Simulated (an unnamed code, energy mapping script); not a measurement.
# EuGe3Rh: energy mapping under PBEsol+U (3.96 eV)

Aim: the exchange couplings of EuGe3Rh from the energies of a few collinear orders, and the ordering temperature that they give.

Method: PBEsol with U = 3.96 eV on Eu f, ortho-atomic projectors; plane waves, U on orthogonalised atomic orbitals unless named otherwise, collinear spin, no spin–orbit coupling, in the unnamed code.

## 1. The starting structure

The structure is tetragonal, space group I4mm (No. 107). The conventional cell has a = 4.410 Å, b = 4.410 Å, c = 10.070 Å, α = 90.00°, β = 90.00°, γ = 90.00°. Nearest to Eu lie 12 Ge at 3.23 to 3.41 Å and 5 Rh at 3.48 to 3.49 Å. Ge has 2 Rh at 2.44 Å and 6 Ge at 2.72 to 3.12 Å and 4 Eu at 3.29 to 3.41 Å nearest. Nearest to Ge lie 1 Rh at 2.39 Å and 4 Ge at 2.72 Å and 4 Eu at 3.23 Å. Nearest to Rh lie 5 Ge at 2.39 to 2.44 Å and 5 Eu at 3.48 to 3.49 Å. Farther neighbours are not listed.

The cell comes from a database of computed structures, and need not be the one that the compound takes in experiment.

A Hubbard U penalises fractional filling of the shell. It raises the cost of virtual hops to the neighbours, so couplings that rest on such hops usually weaken.

## 2. A run to fix the orbital filling

A corrected shell can settle in several orbital fillings. One parallel run, with an occupation width a fifth wider than the orders use, therefore is to supply the occupation matrices. All orders start from them.

Contents of input.yaml:

```yaml
crystal:
  lattice:
    - [-2.20491697, 2.20491697, 5.03500191]
    - [2.20491697, -2.20491697, 5.03500191]
    - [2.20491697, 2.20491697, -5.03500191]
  atoms:
    - { symbol: Eu, position: [0.00195683, 0.00195683, 0.0], spin: 7.0 }
    - { symbol: Ge, position: [0.24426867, 0.74426867, 0.5] }
    - { symbol: Ge, position: [0.74426867, 0.24426867, 0.5] }
    - { symbol: Ge, position: [0.58653914, 0.58653914, 0.0] }
    - { symbol: Rh, position: [0.3487667, 0.3487667, 0.0] }
magnetization:
  spin_polarized: true
kpoints:
  mp_grid: { grid: [9, 9, 9] }
hamiltonian:
  xc: pbesol
  hubbard:
    sites: [{ species: Eu, l: f, u_eff: 3.96 }]
    projectors: ortho-atomic
scf:
  occupations: { method: fermi_dirac, width: 0.12 }
output:
  eigenvalues: true
```

Started as:

```console
$ dft run input.yaml --threads 4 --pin off --max-ram 8192MiB --backend cpu --events-out ev --progress --plain --runs-dir out
```

Numbers of over 12 decimals in the logs are rounded to 6 here.

What it wrote:

```text
Engine: dft, x86_64-unknown-linux-gnu
Pseudopotentials: kind: paw
Pseudopotential: Eu, paw, valence charge 17, recommended cutoff 420 eV (normal), Eu.paw
Pseudopotential: Ge, paw, valence charge 14, recommended cutoff 420 eV (normal), Ge.paw
Pseudopotential: Rh, paw, valence charge 17, recommended cutoff 420 eV (normal), Rh.paw
Functional definition: PBEsol
  exchange = pbesol_x
  correlation = pbesol_c
Crystal: 5 atoms, lattice volume = 97.914 Å³
Basis set: ecut = 420 eV, 1929 PW (Γ)
Bands: 51, of which v1, the nominal top of the filled ones, is band 38 counted from 1 (37 counted from 0)
Symmetry: 8 space group operations
Space group: I4mm (ITA 107), of the structure as read, at distance tolerance 4.6e-5 Å
Magnetic group: BNS 107.227 (UNI 887), of the structure as read, at distance tolerance 4.6e-5 Å
k-points: 75 of 729 (time reversal used)
Non-local potential: Eu, projectors of the file, l = 0: 3, l = 1: 2, l = 2: 2, l = 3: 3
Non-local potential: Ge, projectors of the file, l = 0: 2, l = 1: 2, l = 2: 3, l = 3: 1
Non-local potential: Rh, projectors of the file, l = 0: 3, l = 1: 2, l = 2: 2, l = 3: 1
PAW form: soft (Blöchl's): semilocal exchange-correlation on the pseudo side does not see the compensation charge
PAW frozen core: Eu, regenerated for the run's functional, and the local potential with it (the file was generated under x = pbe(κ = 0.804, μ = 0.219515), c = pbe(β = 0.066725))
PAW frozen core: Ge, regenerated for the run's functional, and the local potential with it (the file was generated under x = pbe(κ = 0.804, μ = 0.219515), c = pbe(β = 0.066725))
PAW frozen core: Rh, regenerated for the run's functional, and the local potential with it (the file was generated under x = pbe(κ = 0.804, μ = 0.219515), c = pbe(β = 0.066725))
PAW one-centre angular grid: Eu, 590 points (default); XC on 64 Gauss nodes
PAW one-centre angular grid: Ge, 590 points (default); XC on 64 Gauss nodes
PAW one-centre angular grid: Rh, 590 points (default); XC on 64 Gauss nodes
Initial density: superposition of atomic densities (chi_scale 0.1, normalization cell, long waves kept (reshape's long-wave potential 0.01 eV rms))
Initial wavefunctions: pseudopotential atomic-orbital guess
Functional: x = pbesol(κ = 0.804, μ = 0.123457), c = pbesol(β = 0.046)
SCF iter   1: F=—  HF=-27767.422465 eV  |F-HF|=—  |Δ(HF+E_count)|=         —  Δρ=6.17e-2 (↑6.17e-2 ↓5.60e-2)  dr2=1.76e1  dr2_m=4.29e-1  M=6.774 μB ∫|m|=6.983 μB  β_m=0.30  ethr=3.10e-3  ⟨swp⟩=6.2  Hψ=26582  notcnv=0  defer=18
preconditioner: auto → Kerker (q_TF=auto, 2.615 Å⁻¹)  [metal: Δε(μ)=0.028 eV  Ē_g=18.487 eV  σ=0.120 eV  W_gap=0.06  n_scr=32 (ndim 8)  ℏωp=30.5 eV  f_vac=0.000  D(μ)=1.91/eV (n_scr^D=10)]
[...]
SCF iter   7: F=—  HF=-27766.832639 eV  |F-HF|=—  |Δ(HF+E_count)|=   9.43e-6  Δρ=5.29e-5 (↑5.29e-5 ↓1.23e-5)  dr2=2.54e-6  dr2_m=5.79e-7  M=6.930 μB ∫|m|=7.092 μB  β_m=0.85  ethr=1.46e-8  ⟨swp⟩=2.0  Hψ=11885  notcnv=0
SCF iter   8: F=—  HF=-27766.832642 eV  |F-HF|=—  |Δ(HF+E_count)|=   2.44e-6  Δρ=2.10e-5 (↑2.10e-5 ↓5.77e-6)  dr2=5.08e-7  dr2_m=8.75e-8  M=6.930 μB ∫|m|=7.092 μB  β_m=0.71  ethr=3.34e-9  ⟨swp⟩=2.0  Hψ=12486  notcnv=0
SCF iter   9: F=—  HF=-27766.832642 eV  |F-HF|=—  |Δ(HF+E_count)|=   2.10e-7  Δρ=4.73e-6 (↑4.73e-6 ↓2.23e-6)  dr2=6.07e-8  dr2_m=4.11e-9  M=6.930 μB ∫|m|=7.092 μB  β_m=0.86  ethr=6.69e-10  ⟨swp⟩=2.0  Hψ=12806  notcnv=0
SCF iter  10: F=-27766.832642 eV  HF=-27766.832642 eV  |F-HF|=2.95e-9  |Δ(HF+E_count)|=   2.38e-8  Δρ=1.15e-6 (↑1.15e-6 ↓8.55e-7)  dr2=5.20e-9  dr2_m=1.88e-10  M=6.930 μB ∫|m|=7.092 μB  ethr=7.99e-11  ⟨swp⟩=2.1  Hψ=24336  notcnv=0
SCF 1 converged in 10 iterations: F = -27766.832642 eV  dr2 = 5.20e-9
[...]
the search or the solves at the SCF's close seem to have found levels that the self-consistency loop had missed (the run counts 1). By its estimate they hold under 1e-12 electrons; where the run keeps them, the occupations were computed again with them
SCF converged after 19 iterations (9 of them in the search for the orbital order of the open f shells)
Magnetization: 6.9298 μB (41.4649 up, 34.5351 down)
Absolute magnetization: 7.0908 μB (∫|ρ↑−ρ↓|, with the PAW one-centre terms)
Spin contamination: 0.1344 ħ² per cell (⟨S²⟩ above its minimum at these occupations)
Per-site moments (μB) at R_I (Å): [(6.842799, 1.333389), (-0.010639, 1.007800), (-0.010639, 1.007800), (-0.0085567, 0.987677), (-0.026345, 0.987677)]
Free energy (F): -27766.832642 eV
Harris-Foulkes:  -27766.832642 eV  (|F-HF|=2.95e-9)
Internal energy: -27766.738271 eV  (E = F + TS)
E sigma→0 (E₀):  -27766.785456 eV
Entropy (-TS):   -0.094371 eV (-18.874 meV/atom)
Fermi energy:    13.175967 eV
--- Per-component energies (eV) ---
  E_band       = -451.159325
  E_kinetic    = 1264.125991
  E_local      = -10422.656481  (includes V_loc(G=0)·N_el)
  E_nonlocal   = 2092.886562
  E_hartree    = 4369.286229
  E_xc         = -624.284518
  E_vxc        = -678.229066  (∫ρ·V_xc dr)
  E_hubbard    = 0.265840  (on-site DFT+U / exact-exchange correction)
  E_vhub       = -13.112267  (the Hubbard potential's part of the band-sum identity)
  E_paw        = -15747.697812  (= ΣΔE_a)
  E_vpaw       = -1432.751443  (= ΣTr[D̂ρ^β])
  E_aug_tail   = 0.001754  (compensation charges beyond the density's cutoff)
  E_ewald      = -8702.282675
  E_core_change = 3.616840  (= ΣΔE_core)
  E_smearing   = -0.094371  (= −TS)
  E_closure    = 0.000000  (closes the sum)
  Σ components = -27766.832642   (vs F -27766.832642, Δ=0.00e0)
--- Band table (eV; the first three rows and the last of 150) ---
  k-point 0 ↑: bands = [... 34 lower, 12.0903, 12.0903, 12.2084, 12.2084, 12.2730, 12.2940, 12.3561, 14.1274, ... 9 higher]
  k-point 1 ↑: bands = [... 34 lower, 12.0834, 12.1365, 12.2011, 12.2090, 12.3159, 12.3638, 12.5281, 13.0709, ... 9 higher]
  k-point 2 ↑: bands = [... 34 lower, 12.0534, 12.1703, 12.2120, 12.2367, 12.3191, 12.3222, 12.3867, 12.6097, ... 9 higher]
  k-point 74 ↓: bands = [... 34 lower, 14.6120, 15.4536, 15.5769, 15.8920, 16.3322, 16.4862, 16.4971, 17.4230, ... 9 higher]
Occupation matrices written to <dir>
```

It took 94 s on 4 threads of Intel Xeon at 2.70GHz, shared host; peak memory 1.1 GiB.

Read from the output:

```yaml
final_state: ferromagnetic
electrons_in_the_corrected_shells: 6.891 e
largest_moment: 6.843 μB
```

## 3. Parallel start in cell A (10 atoms)

The parallel order is the zero of energy for this cell and mesh.

Contents of input.yaml:

```yaml
crystal:
  lattice:
    - [4.40983394, 0.0, 0.0]
    - [2.20491697, -2.20491697, -5.03500191]
    - [2.20491697, 6.61475091, -5.03500191]
  atoms:
    - { symbol: Eu, position: [0.00195683, 0.997064755, 0.999021585], spin: 7.0 }
    - { symbol: Eu, position: [0.00195683, 0.497064755, 0.499021585], spin: 7.0 }
    - { symbol: Ge, position: [0.74426867, 0.633596995, 0.877865665] }
    - { symbol: Ge, position: [0.74426867, 0.133596995, 0.377865665] }
    - { symbol: Ge, position: [0.24426867, 0.383596995, 0.127865665] }
    - { symbol: Ge, position: [0.24426867, 0.883596995, 0.627865665] }
    - { symbol: Ge, position: [0.58653914, 0.12019129, 0.70673043] }
    - { symbol: Ge, position: [0.58653914, 0.62019129, 0.20673043] }
    - { symbol: Rh, position: [0.3487667, 0.47684995, 0.82561665] }
    - { symbol: Rh, position: [0.3487667, 0.97684995, 0.32561665] }
magnetization:
  spin_polarized: true
kpoints:
  mp_grid: { grid: [7, 7, 7] }
hamiltonian:
  xc: pbesol
  hubbard:
    sites:
      - { species: Eu, l: f, u_eff: 3.96 }
      - { site: 0, l: f, u_eff: 3.96, starting_ns: [{ spin: up, occupation_matrix: eu1_major }, { spin: down, occupation_matrix: eu1_minor }] }
      - { site: 1, l: f, u_eff: 3.96, starting_ns: [{ spin: up, occupation_matrix: eu1_major }, { spin: down, occupation_matrix: eu1_minor }] }
    projectors: ortho-atomic
    occupation_matrices:
      eu1_major:
        matrix:
          - [0.976, 0.0, 0.0, 0.0, 0.0, 0.0, 0.0]
          - [0.0, 0.987, 0.0, 0.0, 0.0, -0.006, 0.0]
          - [0.0, 0.0, 0.987, 0.0, 0.0, 0.0, 0.006]
          - [0.0, 0.0, 0.0, 0.984, 0.0, 0.0, 0.0]
          - [0.0, 0.0, 0.0, 0.0, 0.977, 0.0, 0.0]
          - [0.0, -0.006, 0.0, 0.0, 0.0, 0.982, 0.0]
          - [0.0, 0.0, 0.006, 0.0, 0.0, 0.0, 0.982]
      eu1_minor:
        matrix:
          - [0.002, 0.0, 0.0, 0.0, 0.0, 0.0, 0.0]
          - [0.0, 0.002, 0.0, 0.0, 0.0, 0.0, 0.0]
          - [0.0, 0.0, 0.002, 0.0, 0.0, 0.0, 0.0]
          - [0.0, 0.0, 0.0, 0.003, 0.0, 0.0, 0.0]
          - [0.0, 0.0, 0.0, 0.0, 0.002, 0.0, 0.0]
          - [0.0, 0.0, 0.0, 0.0, 0.0, 0.002, 0.0]
          - [0.0, 0.0, 0.0, 0.0, 0.0, 0.0, 0.002]
scf:
  occupations: { method: fermi_dirac, width: 0.1 }
output:
  eigenvalues: true
```

What it wrote:

```text
[...]
Crystal: 10 atoms, lattice volume = 195.828 Å³
Basis set: ecut = 420 eV, 3837 PW (Γ)
Bands: 100, of which v1, the nominal top of the filled ones, is band 76 counted from 1 (75 counted from 0)
Symmetry: 4 space group operations
[...]
k-points: 100 of 343 (time reversal used)
[...]
Starting moments: Σ|m| = 14 μB on 2 of 10 sites
[...]
SCF iter   1: F=—  HF=-55531.077897 eV  |F-HF|=—  |Δ(HF+E_count)|=         —  Δρ=2.09e-1 (↑2.09e-1 ↓1.58e-1)  dr2=1.25e1  dr2_m=5.89e1  M=14.461 μB ∫|m|=15.017 μB  β_m=1.00  ethr=3.10e-3  ⟨swp⟩=6.0  Hψ=66025  notcnv=0  defer=34
[...]
SCF iter   7: F=—  HF=-55533.129285 eV  |F-HF|=—  |Δ(HF+E_count)|=   6.82e-1  Δρ=2.03e-3 (↑2.03e-3 ↓1.28e-3)  dr2=3.45e-3  dr2_m=4.61e-3  M=13.852 μB ∫|m|=14.177 μB  β_m=0.30  ethr=1.56e-5  ⟨swp⟩=2.4  Hψ=36332  notcnv=0  defer=1950
[...]
spin-set hold released at iteration 7 (site moments contracting): the magnetisation degrees of freedom join the quasi-Newton model from the next iteration; the mixer history was flushed
SCF iter   8: F=—  HF=-55533.383698 eV  |F-HF|=—  |Δ(HF+E_count)|=   2.54e-1  Δρ=1.29e-3 (↑1.29e-3 ↓1.29e-3)  dr2=7.43e-4  dr2_m=2.86e-3  M=13.862 μB ∫|m|=14.185 μB  β_m=0.65  ethr=2.27e-6  ⟨swp⟩=2.4  Hψ=33318  notcnv=0  defer=1947
[...]
SCF iter  16: F=-55533.636921 eV  HF=-55533.636921 eV  |F-HF|=4.95e-10  |Δ(HF+E_count)|=   2.40e-8  Δρ=2.83e-6 (↑2.83e-6 ↓7.88e-7)  dr2=1.03e-8  dr2_m=4.25e-9  M=13.870 μB ∫|m|=14.189 μB  ethr=6.58e-11  ⟨swp⟩=11.5  Hψ=77580  notcnv=0
SCF 1 converged in 16 iterations: F = -55533.636921 eV  dr2 = 1.03e-8
[...]
SCF converged after 16 iterations
Magnetization: 13.8701 μB (82.9350 up, 69.0650 down)
Absolute magnetization: 14.1860 μB (∫|ρ↑−ρ↓|, with the PAW one-centre terms)
[...]
Per-site moments (μB) at R_I (Å): [(6.844957, 1.333389), (6.844957, 1.333389), (-0.010527, 1.007800), (-0.010527, 1.007800), (-0.010453, 1.007800), (-0.010453, 1.007800), (-0.00818441, 0.987677), (-0.00818441, 0.987677), (-0.026003, 0.987677), (-0.026003, 0.987677)]
Free energy (F): -55533.636921 eV
[...]
Internal energy: -55533.515059 eV  (E = F + TS)
E sigma→0 (E₀):  -55533.575990 eV
Entropy (-TS):   -0.121862 eV (-12.186 meV/atom)
Fermi energy:    13.163764 eV
[...]
--- Specified on-site occupations, and those of the state reported ---
  electrons in the specified blocks: 13.7800 specified, 13.7862 found
  site 0 (l=f) ↑: largest change of an orbital's occupation 0.0012; electrons 6.8750 specified, 6.8793 found; spectral distance 0.0019
[...]
site 0 (l=f) ↓: largest change of an orbital's occupation 0.0007; electrons 0.0150 specified, 0.0138 found; spectral distance 0.0010
[...]
--- Band table (eV; the first three rows and the last of 200) ---
  k-point 0 ↑: bands = [... 72 lower, 12.1998, 12.2196, 12.2200, 12.2652, 12.2730, 12.2849, 12.3042, 12.3044, ... 20 higher]
  k-point 1 ↑: bands = [... 72 lower, 12.2004, 12.2203, 12.2222, 12.2646, 12.2679, 12.3122, 12.3277, 12.3314, ... 20 higher]
  k-point 2 ↑: bands = [... 72 lower, 12.2018, 12.2213, 12.2284, 12.2547, 12.2761, 12.3301, 12.3973, 12.4285, ... 20 higher]
  k-point 99 ↓: bands = [... 72 lower, 15.3284, 16.5907, 16.6030, 16.7153, 16.7607, 17.0999, 17.3255, 17.8715, ... 20 higher]
Occupation matrices written to <dir>
```

It took 3.5 min on 4 threads; peak memory 3.2 GiB; 14 min of CPU time.

Spin moment in the sphere by atom:

| atom | spin moment in the sphere (μB) |
| --- | --- |
| Eu1 | 6.84 |
| Eu2 | 6.84 |
| Ge3 | -0.01 |
| Ge4 | -0.01 |
| Ge5 | -0.01 |
| Ge6 | -0.01 |
| Ge7 | -0.01 |
| Ge8 | -0.01 |
| Rh9 | -0.03 |
| Rh10 | -0.03 |

The run ends ferromagnetic.

## 4. Compensated +− start in cell A (10 atoms)

This order reverses 2 of the 4 neighbours at 4.41 Å, 4 of the 8 neighbours at 5.92 Å and 4 of the 4 neighbours at 6.24 Å, counted for an average magnetic atom.

input.yaml: that of step 3 with these lines changed.

```diff
@@ -7,3 +7,3 @@
     - { symbol: Eu, position: [0.00195683, 0.997064755, 0.999021585], spin: 7.0 }
-    - { symbol: Eu, position: [0.00195683, 0.497064755, 0.499021585], spin: 7.0 }
+    - { symbol: Eu, position: [0.00195683, 0.497064755, 0.499021585], spin: -7.0 }
     - { symbol: Ge, position: [0.74426867, 0.633596995, 0.877865665] }
@@ -26,3 +26,3 @@
       - { site: 0, l: f, u_eff: 3.96, starting_ns: [{ spin: up, occupation_matrix: eu1_major }, { spin: down, occupation_matrix: eu1_minor }] }
-      - { site: 1, l: f, u_eff: 3.96, starting_ns: [{ spin: up, occupation_matrix: eu1_major }, { spin: down, occupation_matrix: eu1_minor }] }
+      - { site: 1, l: f, u_eff: 3.96, starting_ns: [{ spin: up, occupation_matrix: eu1_minor }, { spin: down, occupation_matrix: eu1_major }] }
     projectors: ortho-atomic
```

What it wrote:

```text
[...]
Crystal: 10 atoms, lattice volume = 195.828 Å³
Basis set: ecut = 420 eV, 3837 PW (Γ)
Bands: 100, of which v1, the nominal top of the filled ones, is band 76 counted from 1 (75 counted from 0)
Symmetry: 2 space group operations
[...]
k-points: 100 of 343 (time reversal used)
[...]
Starting moments: Σ|m| = 14 μB on 2 of 10 sites
Starting magnetic order: antiferromagnet; a translation exchanges its spin sublattices: spin-degenerate at every k-point
[...]
SCF iter   1: F=—  HF=-55531.154822 eV  |F-HF|=—  |Δ(HF+E_count)|=         —  Δρ=1.85e-1 (↑1.85e-1 ↓1.85e-1)  dr2=1.26e1  dr2_m=5.89e1  M=0.000 μB ∫|m|=14.998 μB  β_m=1.00  ethr=3.10e-3  ⟨swp⟩=5.4  Hψ=32342  notcnv=0  defer=416
[...]
SCF iter  16: F=-55533.643477 eV  HF=-55533.643477 eV  |F-HF|=3.35e-10  |Δ(HF+E_count)|=   2.87e-8  Δρ=2.31e-6 (↑2.31e-6 ↓2.31e-6)  dr2=1.33e-8  dr2_m=5.24e-9  M=0.000 μB ∫|m|=14.203 μB  ethr=6.58e-11  ⟨swp⟩=13.1  Hψ=45385  notcnv=0
SCF 1 converged in 16 iterations: F = -55533.643477 eV  dr2 = 1.33e-8
[...]
SCF converged after 16 iterations
Magnetization: 0.0000 μB (76.0000 up, 76.0000 down)
Absolute magnetization: 14.2036 μB (∫|ρ↑−ρ↓|, with the PAW one-centre terms)
[...]
Per-site moments (μB) at R_I (Å): [(6.850988, 1.333389), (-6.850988, 1.333389), (-0.00383554, 1.007800), (0.00383554, 1.007800), (-0.00186096, 1.007800), (0.00186096, 1.007800), (0.00125174, 0.987677), (-0.00125174, 0.987677), (-0.0023174, 0.987677), (0.0023174, 0.987677)]
Free energy (F): -55533.643477 eV
[...]
Internal energy: -55533.521597 eV  (E = F + TS)
E sigma→0 (E₀):  -55533.582537 eV
Entropy (-TS):   -0.121879 eV (-12.188 meV/atom)
Fermi energy:    13.166416 eV
[...]
--- Specified on-site occupations, and those of the state reported ---
  electrons in the specified blocks: 13.7800 specified, 13.7833 found
[...]
--- Band table (eV; the first three rows and the last of 200) ---
  k-point 0 ↑: bands = [... 72 lower, 12.2770, 12.2916, 12.5411, 13.4684, 14.0199, 14.0416, 14.0637, 14.6472, ... 20 higher]
  k-point 1 ↑: bands = [... 72 lower, 12.3101, 12.3197, 12.5330, 13.2919, 13.6433, 13.9139, 13.9868, 14.7375, ... 20 higher]
  k-point 2 ↑: bands = [... 72 lower, 12.3914, 12.4051, 12.4807, 13.0202, 13.1375, 13.6839, 13.8207, 14.9086, ... 20 higher]
  k-point 99 ↓: bands = [... 72 lower, 12.2593, 12.2717, 12.3359, 12.4125, 13.3806, 14.3224, 15.1672, 15.2513, ... 20 higher]
Occupation matrices written to <dir>
```

Elapsed: 2.1 min, on 4 threads; peak memory 2.9 GiB.

Spin moment in the sphere by atom:

| atom | spin moment in the sphere (μB) |
| --- | --- |
| Eu1 | 6.85 |
| Eu2 | -6.85 |
| Ge3 | 0.00 |
| Ge4 | 0.00 |
| Ge5 | 0.00 |
| Ge6 | 0.00 |
| Ge7 | 0.00 |
| Ge8 | 0.00 |
| Rh9 | 0.00 |
| Rh10 | 0.00 |

The run ends antiferromagnetic, 3.27 meV a magnetic atom below the parallel order of its cell (energies taken at zero occupation width, not the printed F).

(Continued in part 2 of 3.)

[Logs and program files are shortened in this print: banners, set-up blocks, solver, clock and traceback lines can be left out without a mark of their own.]

[Logs are printed without paths, hosts, clocks, repeated set-up lines and the standing remarks that a program may print on its own settings, such as how far it seeks lower states.]

[Hosts, paths, dates, database ids (printed as entryN), source tags and the programs' standing remarks are cut or masked in the printed files.]

[Where a cell is said to come from a database of computed structures, the database is the Materials Project.]
